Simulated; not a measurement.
# The valence band of CmBi as photoemission sees it, part 2 of 4

Aim: the valence spectrum of CmBi from He I to hard X-rays, and which orbitals make each feature.

DFT, PBE, plane-wave PAW, default files, scalar-relativistic (the session's first sound run).

So far, absolute magnetization (μB): step 2 (the base run) 7.12.

In doubt: an open 5f shell, unless half filled, can sit in one of many states, so energies may not be the lowest and differences between runs may mislead.

### Step 3. With spin–orbit coupling

This step: DFT, PBE, plane-wave PAW, default files, with spin-orbit coupling.

Spin–orbit coupling splits and shifts levels of heavy atoms, so the bands are solved again with spinors.

The input, input.yaml:

```yaml
crystal:
  lattice:
    - [0.0, 3.164, 3.164]
    - [3.164, 0.0, 3.164]
    - [3.164, 3.164, 0.0]
  atoms:
    - { symbol: Cm, position: [0.5, 0.5, 0.5], spin: 7.0, spin_axis: [0, 0, 1] }
    - { symbol: Bi, position: [0.0, 0.0, 0.0] }
magnetization:
  noncollinear: true
  spin_orbit: true
kpoints:
  mp_grid: { grid: [10, 10, 10] }
  band_path:
    path:
      - [[0.0, 0.0, 0.0], [0.5, 0.0, 0.5], [0.625, 0.25, 0.625]]
      - [[0.375, 0.375, 0.75], [0.0, 0.0, 0.0], [0.5, 0.5, 0.5], [0.5, 0.25, 0.75], [0.5, 0.0, 0.5]]
    npoints: 15
scf:
  occupations: { method: fermi_dirac, width: 0.05 }
  n_extra_bands: 16
hamiltonian:
  xc: pbe
  pseudopotentials: { kind: paw_fr }
output:
  forces: true
  stress: true
  dos:
    projected: true
    de: 0.05
    e_range: [-28, 12]
    nscf_kmesh: { grid: [18, 18, 18] }
    method: { smearing: { sigma: 0.08, scheme: gaussian } }
  fatbands: true
```

Command:

```bash
dft run input.yaml --threads 2 --pin off --max-ram 4096MiB --backend cpu --events-out ev --progress --plain --runs-dir out
```

Numbers of over 12 decimals in the logs are rounded to 6 here.

Output:

```text
Warning: output.stress: scf.convergence.dr2_threshold = 1e-7 eV (the SCF's general default) is looser than the 2e-10 eV advised for a printed stress (1e-10 eV for each atom of the cell: 2). What an SCF threshold leaves in a stress goes as its square root, and in the free energy as the threshold itself, and one threshold admits the most on a small cell: [figures from the program's tests cut] Set scf.convergence.dr2_threshold to 2e-10 eV or tighter. The threshold is an SCF's pass mark: one that does not reach it within its budget of iterations ends unconverged, or closes short of it on a stop that the run arms, and scf.convergence.dr2_threshold's page says what that costs each kind of run
[...]
Crystal: 2 atoms, lattice volume = 63.349 Å³
Basis set: ecut = 420 eV, 1243 PW (Γ), exchange–correlation on 60×60×60 points (8 copies of the dense FFT grid, shifted against one another)
Bands: 49, of which v1, the nominal top of the filled ones, is band 33 counted from 1 (32 counted from 0)
Symmetry: 8 space group operations + 8 with time reversal
[...]
k-points: 102 of 1000 (time reversal used)
Projection manifold: j_resolved (fully-relativistic pseudo-atomic orbitals)
[...]
Starting moments: Σ|m| = 7 μB on 1 of 2 sites
[...]
SCF iter   1: F=—  HF=-28745.581086 eV  |F-HF|=—  |Δ(HF+E_count)|=         —  Δρ=1.76e-1  dr2=3.81e-1  dr2_m=4.53e0  ethr=1.15e-3  |M|=6.55e0 ∫|m|=6.73e0 μB  |m|>n=0.0e0 m-floor=0.0e0 τ_xc=0.0e0 mc-row=0.0e0  β_m=1.00  ⟨swp⟩=1.4  Hψ=28983  notcnv=0
[...]
spin=Noncollinear: Kerker preconditioning applied to the charge; magnetization (m_x, m_y, m_z) channels mix plain (no charge-response kernel on spin).
SCF iter   2: F=—  HF=-28743.997480 eV  |F-HF|=—  |Δ(HF+E_count)|=    1.58e0  Δρ=1.58e-2  dr2=1.89e-1  dr2_m=3.55e-2  ethr=1.15e-3  |M|=6.45e0 ∫|m|=6.61e0 μB  |m|>n=4.8e-4 m-floor=4.8e-4 τ_xc=5.6e-3 mc-row=4.8e-4  β_m=0.30  ⟨swp⟩=3.0  Hψ=13361  notcnv=0  defer=18
[...]
SCF iter   8: F=—  HF=-28746.494601 eV  |F-HF|=—  |Δ(HF+E_count)|=   5.09e-2  Δρ=9.92e-4  dr2=1.34e-4  dr2_m=2.22e-4  ethr=5.54e-7  |M|=6.62e0 ∫|m|=6.77e0 μB  |m|>n=0.0e0 m-floor=0.0e0 τ_xc=8.9e-3 mc-row=0.0e0  β_m=0.30  ⟨swp⟩=3.0  Hψ=8520  notcnv=0  defer=215
[...]
spin-set hold released at iteration 8 (site moments contracting): the magnetisation degrees of freedom join the quasi-Newton model from the next iteration; the mixer history was flushed
SCF iter   9: F=—  HF=-28746.523350 eV  |F-HF|=—  |Δ(HF+E_count)|=   2.87e-2  Δρ=1.31e-3  dr2=1.62e-4  dr2_m=2.89e-4  ethr=4.05e-7  |M|=6.62e0 ∫|m|=6.77e0 μB  |m|>n=0.0e0 m-floor=0.0e0 τ_xc=8.8e-3 mc-row=0.0e0  β_m=0.65  ⟨swp⟩=3.0  Hψ=8540  notcnv=0  defer=214
[...]
SCF iter  15: F=-28746.552403 eV  HF=-28746.552403 eV  |F-HF|=6.90e-9  |Δ(HF+E_count)|=   2.06e-9  Δρ=3.29e-6  dr2=1.04e-8  dr2_m=1.09e-10  ethr=2.25e-10  |M|=6.64e0 ∫|m|=6.80e0 μB  |m|>n=0.0e0 m-floor=0.0e0 τ_xc=8.7e-3 mc-row=0.0e0  ⟨swp⟩=2.5  Hψ=13907  notcnv=0
SCF 1 converged in 15 iterations: F = -28746.552403 eV  dr2 = 1.04e-8
[...]
NSCF: frozen V_eff on 92 k-points
[...]
SCF converged after 15 iterations
an eigenvalue changed by more than its tolerance at an iteration that met the thresholds in force, so the SCF went on 1 time: the last check found none over its tolerance
Magnetization: |M| = 6.6415 μB,  M = (+0.0000, +0.0000, +6.6415) μB
Absolute magnetization: 6.7972 μB (∫|m|, with the PAW one-centre terms)
  site 0: m = (+0.0000, -0.0000, +6.4554) μB, |m| = 6.4554 μB  (R = 1.31 Å)
  site 1: m = (+0.0000, +0.0000, -0.0658) μB, |m| = 0.0658 μB  (R = 1.31 Å)
Free energy (F): -28746.552403 eV
[...]
Internal energy: -28746.545105 eV  (E = F + TS)
E sigma→0 (E₀):  -28746.548754 eV
Entropy (-TS):   -0.007298 eV (-3.649 meV/atom)
Fermi energy:    13.012878 eV
[...]
--- Stress (GPa, compression-positive) ---
        2.223332       0.000000       0.000000
        0.000000       2.223332       0.000000
       -0.000000       0.000000       2.225928
  P = ⅓ Tr σ = 2.2242 GPa (22.242 kbar)
--- Band table (eV; the first three rows and the last of 102) ---
  k-point 0: bands = [... 29 lower, 12.5949, 13.3199, 13.6057, 13.7000, 13.7023, 13.7967, 13.8201, 13.8932, ... 12 higher]
  k-point 1: bands = [... 29 lower, 12.4226, 12.8533, 13.1967, 13.2811, 13.3778, 13.6934, 13.7939, 13.9004, ... 12 higher]
  k-point 2: bands = [... 29 lower, 11.8353, 11.9100, 12.4229, 12.5021, 13.2880, 13.4913, 13.6502, 13.8966, ... 12 higher]
  k-point 101: bands = [... 29 lower, 11.1979, 12.0197, 12.1290, 12.4226, 12.8004, 13.3791, 13.4974, 13.5582, ... 12 higher]
```

It took 3.9 min on 2 threads of Arm Neoverse V2, shared host; peak memory 1.5 GiB.

This step gave:

```
free energy                                    : -28746.5524 eV
energy at zero smearing                        : -28746.5488 eV
smearing term TS                               : 0.007298 eV
Fermi energy                                   : 13.01 eV
magnetization                                  : 6.642 μB
absolute magnetization                         : 6.797 μB
symmetry operations                            : 8
pressure                                       : 2.224 GPa
share of occupied states in no projected shell : 0.0015 of the occupied states in the window
DOS at the Fermi level                         : 0.4944 states/eV/cell
```

The electronic bands at the labelled points (eV, zero at the Fermi level; # counts the bands kept):

```csv
point,#12,#13,#14,#15,#16,#17,#18,#19
Γ,-0.42,0.30,0.59,0.69,0.69,0.78,0.81,0.88
0.47 of the way,-1.36,-1.35,-0.17,0.01,0.04,0.20,0.33,0.64
X,-1.69,-1.67,-0.90,-0.23,0.10,0.20,0.28,0.52
0.53 of the way,-2.15,-2.09,-1.03,-0.57,0.09,0.15,0.23,0.52
U,-2.37,-2.32,-1.38,-1.24,0.19,0.32,0.52,0.62
jump to K,-2.37,-2.28,-1.34,-1.26,0.17,0.39,0.56,0.60
0.53 of the way,-1.71,-1.71,-1.08,-1.03,0.28,0.33,0.63,0.69
Γ,-0.42,0.30,0.59,0.69,0.69,0.78,0.81,0.88
0.47 of the way,-1.44,-1.34,-0.79,-0.76,0.26,0.42,0.60,0.84
L,-2.44,-2.33,-1.79,-1.58,0.19,0.37,0.48,0.70
0.47 of the way,-2.34,-2.24,-1.73,-1.58,0.20,0.38,0.52,0.66
W,-2.25,-2.25,-1.91,-1.89,0.18,0.37,0.57,0.60
0.47 of the way,-2.21,-2.20,-1.44,-1.20,0.17,0.26,0.55,0.58
X,-1.69,-1.67,-0.90,-0.23,0.10,0.20,0.28,0.52
```

Of the projections kept (Cm s, Cm d, Cm f, Bi s, Bi p, not projected), the largest for each band there; the rest of the weight can lie on other orbitals:

```csv
point,#12,#13,#14,#15,#16,#17,#18,#19
Γ,Cm f 0.73,Cm f 0.97,Cm d 0.99,Cm d 0.98,Cm f 0.51,Cm f 0.96,Cm d 0.98,Cm f 0.96
X,Bi p 0.79,Bi p 0.78,Cm d 0.99,Cm d 0.98,Cm f 0.60,Bi p 0.68,Cm f 0.67,Cm f 0.96
U,Cm f 0.87,Bi p 0.63,Bi p 0.58,Bi p 0.53,Cm f 0.96,Cm f 0.75,Cm f 0.96,Cm f 0.52
K,Bi p 0.73,Cm f 0.75,Bi p 0.59,Bi p 0.51,Cm f 0.75,Cm f 0.98,Cm f 0.98,Cm f 0.65
Γ,Cm f 0.73,Cm f 0.97,Cm d 0.99,Cm d 0.98,Cm f 0.51,Cm f 0.96,Cm d 0.98,Cm f 0.96
L,Bi p 0.51,Cm f 0.99,Cm d 0.58,Cm d 0.55,Cm f 0.97,Cm f 0.98,Cm f 0.96,Cm f 0.98
```

The DOS has structure finer than the step of the table below, so its rows give means over 1 eV, whole bins alone (the curve runs from -25.5 to 2.27 eV). Peaks (eV: height): total -23.7: 21.7, -20.8: 30.5, -3.5: 9.28, 1.2: 7.03; Cm 5f -3.5: 8.05, -2.7: 5.53, 0.5: 5.97, 1.2: 5.95; Bi 6p -3.8: 0.860, -2.2: 2.08, -1.6: 1.81; Cm 6d -10.2: 0.663, -3.9: 0.290, -2.2: 1.00, -1.6: 1.33; Bi 6s -10.2: 3.18.

* holds the states left over by the projection beside any projected weight of its own. Table of DOS by E, zero at the Fermi level; means over each step; 7 of 9 lines; values in states/eV/cell:

```csv
E (eV),total,Cm 5f,Bi 6p,Cm 6d,Bi 6s,Cm 7s,Cm 7p*
-25,0,0,0,0,0,0,0
-24,4.00,4.4e-4,3.2e-4,0.00508,6.6e-5,9.7e-4,0
-23,9.2e-4,0,0,0,0,0,0
-22,0,0,0,0,0,0,0
-21,6.00,9.7e-4,8.8e-4,0.0107,2.7e-4,0.00209,0
-20,0.0805,0,0.00226,3.6e-4,4.0e-4,8.3e-5,0
-19,1.13,3.6e-5,0.0230,0.00467,0.00772,0.00199,0
-18,1.79,7.9e-5,0.0405,0.00851,0.0175,0.00417,0
-17,1.00,4.2e-5,0.0262,0.00516,0.0100,0.00227,0
-16,0,0,0,0,0,0,0
-15,0,0,0,0,0,0,0
-14,0,0,0,0,0,0,0
-13,0,0,0,0,0,0,0
-12,7.6e-4,0,0,0,4.6e-4,2.9e-4,3.2e-6
-11,0.515,0.00141,0.00685,0.0415,0.358,0.0952,0.0123
-10,1.48,0.00778,0.00932,0.226,1.14,0.0487,0.0469
-9,0,0,0,0,0,0,0
-8,0,0,0,0,0,0,0
-7,0,0,0,0,0,0,0
-6,0,0,0,0,0,0,0
-5,0.124,0.00296,0.0635,0.0308,0.00120,0.0241,9.8e-4
-4,2.56,1.41,0.683,0.237,0.0187,0.189,0.0185
-3,5.59,4.62,0.649,0.199,0.0140,0.0743,0.0327
-2,3.20,0.941,1.36,0.785,0.0146,0.0377,0.0577
-1,1.34,0.150,0.605,0.535,0.00927,0.0168,0.0252
0,2.58,2.08,0.129,0.325,0.00335,0.0101,0.0358
1,5.30,4.37,0.142,0.661,0.0143,0.0496,0.0598
```

Simulated valence spectra by photon energy, shown to 13 eV, since a deeper line would dwarf them at some energies; the 100 % can be that line's tail at the edge; this run's widths, added to any smearing of the DOS itself: Gaussian 0.2 eV, Lorentzian 0.2 eV plus 0.03 an eV of depth. The intensity by binding energy, zero at the Fermi level; values in % of the maximum within 13 eV:

| binding energy (eV) | 21.2 eV | 150 eV | 1486.7 eV | 5414.7 eV | 8047.8 eV |
| --- | --- | --- | --- | --- | --- |
| -1.0 | 1.41 | 0.496 | 0.547 | 0.754 | 0.914 |
| -0.5 | 2.41 | 0.692 | 0.763 | 1.06 | 1.30 |
| 0.0 | 9.59 | 1.50 | 1.72 | 2.63 | 3.33 |
| 0.5 | 24.9 | 3.12 | 3.64 | 6.02 | 7.90 |
| 1.0 | 51.9 | 5.41 | 6.45 | 11.6 | 15.7 |
| 1.5 | 95.8 | 9.06 | 10.9 | 20.7 | 28.8 |
| 2.0 | 77.8 | 19.0 | 20.4 | 28.0 | 34.4 |
| 2.5 | 75.1 | 50.9 | 51.8 | 56.7 | 60.8 |
| 3.0 | 56.9 | 82.1 | 82.2 | 82.7 | 83.1 |
| 3.5 | 63.4 | 94.4 | 94.4 | 94.9 | 95.3 |
| 4.0 | 40.7 | 20.2 | 20.8 | 24.7 | 28.3 |
| 4.5 | 20.0 | 5.55 | 5.94 | 8.27 | 10.3 |
| 5.0 | 5.99 | 2.40 | 2.54 | 3.30 | 3.96 |
| 5.5 | 2.38 | 1.39 | 1.48 | 1.87 | 2.20 |
| 6.0 | 1.51 | 0.933 | 1.02 | 1.36 | 1.63 |
| 6.5 | 1.13 | 0.684 | 0.767 | 1.10 | 1.38 |
| 7.0 | 0.948 | 0.533 | 0.620 | 0.980 | 1.28 |
| 7.5 | 0.890 | 0.437 | 0.533 | 0.936 | 1.27 |
| 8.0 | 0.951 | 0.377 | 0.486 | 0.964 | 1.38 |
| 8.5 | 1.20 | 0.346 | 0.477 | 1.10 | 1.66 |
| 9.0 | 1.91 | 0.354 | 0.531 | 1.47 | 2.36 |
| 9.5 | 4.55 | 0.479 | 0.803 | 2.80 | 4.84 |
| 10.0 | 19.8 | 1.30 | 2.42 | 10.2 | 18.6 |
| 10.5 | 25.8 | 1.54 | 2.94 | 12.7 | 23.1 |
| 11.0 | 7.72 | 0.669 | 1.23 | 5.00 | 8.96 |
| 11.5 | - | 0.361 | 0.648 | 2.28 | 3.89 |
| 12.0 | - | 0.273 | 0.493 | 1.54 | 2.47 |
| 12.5 | - | 0.254 | 0.465 | 1.39 | 2.18 |

Spectra as before, but with a recipe of its own (widths, and in some runs the light), which changes peak heights and what is resolved: Gaussian 0.2 eV, Lorentzian 0.2 eV plus 0.03 times the binding energy, unpolarised light, analyser at 45°, Fermi edge at 20 K; some photon energies differ too.

Side by side:

```
                               quantity  this run  base run  difference
DOS at the Fermi level (states/eV/cell)    0.4944    0.2862       0.208
```

### Step 4. With a Hubbard U

This step: DFT, PBE+U, plane-wave PAW, default files, scalar-relativistic.

Semilocal functionals spread d and f electrons too much; a Hubbard U localises them.

The input, input.yaml:

```yaml
crystal:
  lattice:
    - [0.0, 3.164, 3.164]
    - [3.164, 0.0, 3.164]
    - [3.164, 3.164, 0.0]
  atoms:
    - { symbol: Cm, position: [0.5, 0.5, 0.5], spin: 7.0 }
    - { symbol: Bi, position: [0.0, 0.0, 0.0] }
magnetization:
  spin_polarized: true
kpoints:
  mp_grid: { grid: [10, 10, 10] }
  band_path:
    path:
      - [[0.0, 0.0, 0.0], [0.5, 0.0, 0.5], [0.625, 0.25, 0.625]]
      - [[0.375, 0.375, 0.75], [0.0, 0.0, 0.0], [0.5, 0.5, 0.5], [0.5, 0.25, 0.75], [0.5, 0.0, 0.5]]
    npoints: 15
scf:
  occupations: { method: fermi_dirac, width: 0.05 }
  n_extra_bands: 8
hamiltonian:
  xc: pbe
  pseudopotentials: { kind: paw }
  hubbard: [{ species: Cm, l: f, u_eff: 6 }]
output:
  forces: true
  stress: true
  dos:
    projected: true
    de: 0.05
    e_range: [-28, 12]
    nscf_kmesh: { grid: [18, 18, 18] }
  fatbands: true
```

Output:

```text
[...]
Bi: projections on atomic orbitals take those of the free atom [Xe 4f14] 5d10 6s2 6p3, of charge +0.00 (hamiltonian.pseudopotentials.projection_atoms); the dataset's partial waves leave at most 4.7e-5 of an orbital's norm unspanned inside its sphere
[...]
Crystal: 2 atoms, lattice volume = 63.349 Å³
Basis set: ecut = 420 eV, 1243 PW (Γ), exchange–correlation on 60×60×60 points (8 copies of the dense FFT grid, shifted against one another)
Bands: 25, of which v1, the nominal top of the filled ones, is band 17 counted from 1 (16 counted from 0)
Symmetry: 48 space group operations
[...]
k-points: 47 of 1000
[...]
Starting moments: Σ|m| = 7 μB on 1 of 2 sites
[...]
SCF iter   9: F=-28591.914634 eV  HF=-28591.914634 eV  |F-HF|=8.73e-11  |Δ(HF+E_count)|=   6.83e-8  Δρ=2.97e-6 (↑2.97e-6 ↓2.31e-6)  dr2=2.31e-8  dr2_m=6.46e-10  M=7.018 μB ∫|m|=7.273 μB  ethr=3.03e-10  ⟨swp⟩=4.4  Hψ=8615  notcnv=0
SCF 1 converged in 9 iterations: F = -28591.914634 eV  dr2 = 2.31e-8
[...]
SCF converged after 9 iterations
Magnetization: 7.0177 μB (20.0089 up, 12.9911 down)
Absolute magnetization: 7.2759 μB (∫|ρ↑−ρ↓|, with the PAW one-centre terms)
[...]
Per-site moments (μB) at R_I (Å): [(6.944377, 1.305150), (-0.104835, 1.305150)]
Free energy (F): -28591.914634 eV
[...]
Internal energy: -28591.912013 eV  (E = F + TS)
E sigma→0 (E₀):  -28591.913323 eV
Entropy (-TS):   -0.002621 eV (-1.310 meV/atom)
Fermi energy:    12.939907 eV
[...]
--- Stress (GPa, compression-positive) ---
        4.437012      -0.000000       0.000000
       -0.000000       4.437012       0.000000
       -0.000000       0.000000       4.437012
  P = ⅓ Tr σ = 4.4370 GPa (44.370 kbar)
--- Band table (eV; the first three rows and the last of 94) ---
  k-point 0 ↑: bands = [... 13 lower, 6.1214, 6.2418, 6.2418, 6.2418, 13.6826, 13.6826, 13.6826, 14.1651, ... 4 higher]
  k-point 1 ↑: bands = [... 13 lower, 6.1289, 6.2340, 6.2340, 6.2423, 12.4827, 13.0829, 13.0829, 13.9509, ... 4 higher]
  k-point 2 ↑: bands = [... 13 lower, 6.1493, 6.2141, 6.2141, 6.2437, 10.9410, 12.1502, 12.1502, 14.1187, ... 4 higher]
  k-point 46 ↓: bands = [... 13 lower, 14.8038, 15.6512, 16.0315, 16.0492, 16.0692, 16.1344, 16.2320, 16.2804, ... 4 higher]
Occupation matrices written to <dir>
```

Wall time 17 s (2 threads); peak memory 0.65 GiB; 33 s of CPU time.

This step gave:

* free energy: -28591.9146 eV
* energy at zero smearing: -28591.9133 eV
* smearing term TS: 0.002621 eV
* Fermi energy: 12.94 eV
* magnetization: 7.018 μB
* absolute magnetization: 7.276 μB
* site moments: 6.944, -0.1048 μB
* symmetry operations: 48
* pressure: 4.437 GPa
* share of occupied states in no projected shell: 0.0011 of the occupied states in the window
* DOS at the Fermi level: 0.2913 states/eV/cell

The electronic bands at the labelled points (eV, zero at the Fermi level; # counts the bands kept):

| point | up #9 | up #10 | up #11 | up #12 | down #2 | down #3 | down #4 | down #5 |
| --- | --- | --- | --- | --- | --- | --- | --- | --- |
| Γ | 0.72 | 0.72 | 0.72 | 1.21 | 0.35 | 0.35 | 0.35 | 1.59 |
| 0.47 of the way | -2.83 | -0.35 | -0.35 | -0.12 | -2.71 | -0.44 | -0.44 | 0.54 |
| X | -2.56 | -0.85 | -0.30 | -0.30 | -2.31 | -0.55 | -0.55 | -0.21 |
| 0.53 of the way | -2.53 | -1.78 | -0.72 | -0.01 | -2.28 | -1.61 | -0.80 | 0.41 |
| U | -2.90 | -2.45 | -1.33 | 0.60 | -2.68 | -2.19 | -1.22 | 1.11 |
| jump to K | -2.90 | -2.45 | -1.33 | 0.60 | -2.68 | -2.19 | -1.22 | 1.11 |
| 0.53 of the way | -3.00 | -1.51 | -1.28 | 1.33 | -2.94 | -1.33 | -1.09 | 2.12 |
| Γ | 0.72 | 0.72 | 0.72 | 1.21 | 0.35 | 0.35 | 0.35 | 1.59 |
| 0.47 of the way | -2.49 | -1.07 | -1.07 | 1.24 | -2.48 | -0.95 | -0.95 | 1.63 |
| L | -4.73 | -2.13 | -2.13 | 2.59 | -4.46 | -1.82 | -1.82 | 2.51 |
| 0.47 of the way | -4.09 | -2.17 | -1.90 | 1.93 | -3.83 | -1.89 | -1.65 | 2.40 |
| W | -2.62 | -2.25 | -2.25 | 2.25 | -2.47 | -1.99 | -1.99 | 2.34 |
| 0.47 of the way | -2.49 | -1.85 | -1.70 | 0.93 | -2.24 | -1.78 | -1.46 | 1.08 |
| X | -2.56 | -0.85 | -0.30 | -0.30 | -2.31 | -0.55 | -0.55 | -0.21 |

Of the projections kept (Cm s, Cm d, Cm f, Bi s, Bi p, not projected), the largest for each band there; the rest of the weight can lie on other orbitals:

```csv
point,up #9,up #10,up #11,up #12,down #2,down #3,down #4,down #5
Γ,Cm d 0.99,Cm d 0.99,Cm d 0.99,Bi p 0.97,Bi p 0.79,Bi p 0.79,Bi p 0.79,Cm d 0.97
X,Bi p 0.94,Cm d 0.99,Bi p 0.95,Bi p 0.95,Bi p 0.92,Bi p 0.89,Bi p 0.89,Cm d 0.98
U,Bi p 0.53,Bi p 0.75,Bi p 0.61,Cm d 0.70,Bi p 0.59,Bi p 0.77,Bi p 0.67,Cm d 0.70
K,Bi p 0.53,Bi p 0.75,Bi p 0.61,Cm d 0.70,Bi p 0.59,Bi p 0.77,Bi p 0.67,Cm d 0.70
Γ,Cm d 0.99,Cm d 0.99,Cm d 0.99,Bi p 0.97,Bi p 0.79,Bi p 0.79,Bi p 0.79,Cm d 0.97
L,Bi p 0.48,Cm d 0.57,Cm d 0.57,Cm d 0.66,Bi p 0.51,Cm d 0.51,Cm d 0.51,Cm f 0.63
```

Maxima picked by a test of local sharpness, so broad peaks and shoulders can be missing; peaks within 0.45 eV of a curve's cut are left out. Valence peaks, by row:

| photon energy (eV) | binding energy (eV) | height (% of the maximum within 13 eV) | main shell | its share (%) |
| --- | --- | --- | --- | --- |
| 21.2 | 10.35 | 21.92 | Cm 6d | 54.37 |
| 21.2 | 6.75 | 39.83 | Cm 5f | 96.12 |
| 21.2 | 3.3 | 29.95 | Bi 6p | 53.66 |
| 21.2 | 1.7 | 100 | Cm 6d | 59.13 |
| 60 | 22 | 139.8 | Bi 5d | 97.33 |
| 60 | 6.75 | 100 | Cm 5f | 99.82 |
| 250 | 22.05 | 186 | Bi 5d | 82.06 |
| 250 | 19.7 | 63.12 | Cm 6p | 89.12 |
| 250 | 10.35 | 16.53 | Bi 6s | 85.83 |
| 250 | 6.75 | 100 | Cm 5f | 99.24 |
| 250 | 3.3 | 6.936 | Bi 6p | 62.58 |
| 250 | 1.7 | 16.73 | Bi 6p | 65.03 |
| 1487 | 22 | 70.05 | Bi 5d | 94.66 |
| 1487 | 19.75 | 9.531 | Cm 6p | 68.96 |
| 1487 | 6.75 | 100 | Cm 5f | 99.84 |
| 9252 | 22.05 | 329.8 | Bi 5d | 82.9 |
| 9252 | 19.7 | 107.3 | Cm 6p | 88.58 |
| 9252 | 10.35 | 28.55 | Bi 6s | 85.88 |
| 9252 | 6.75 | 100 | Cm 5f | 98.66 |
| 9252 | 3.3 | 11.98 | Bi 6p | 61.3 |
| 9252 | 1.7 | 30.18 | Bi 6p | 61 |

Spectra as before, but with a recipe of its own (widths, and in some runs the light), which changes peak heights and what is resolved: Gaussian 0.6 eV, Lorentzian 0.1 eV plus 0.03 times the binding energy, unpolarised light, analyser at 54.7°, Fermi edge at 20 K; some photon energies differ too.

Side by side:

```csv
quantity,this run,base run,difference
DOS at the Fermi level (states/eV/cell),0.2913,0.2862,0.00510
```

(Continued in part 3 of 4.)

[Logs are printed without paths, hosts, clocks, repeated set-up lines and the standing remarks that a program may print on its own settings, such as how far it seeks lower states.]

[Hosts, paths, dates, database ids (printed as entryN), source tags and the programs' standing remarks are cut or masked in the printed files.]

[Maps of the electrostatic potential energy from the program leave out the sawtooth potential of an applied field or a dipole correction, so their vacuum need not be flat; work functions include it.]

[Peak lists hold at most the 14 tallest peaks of each spectrum; further lines can be left out.]
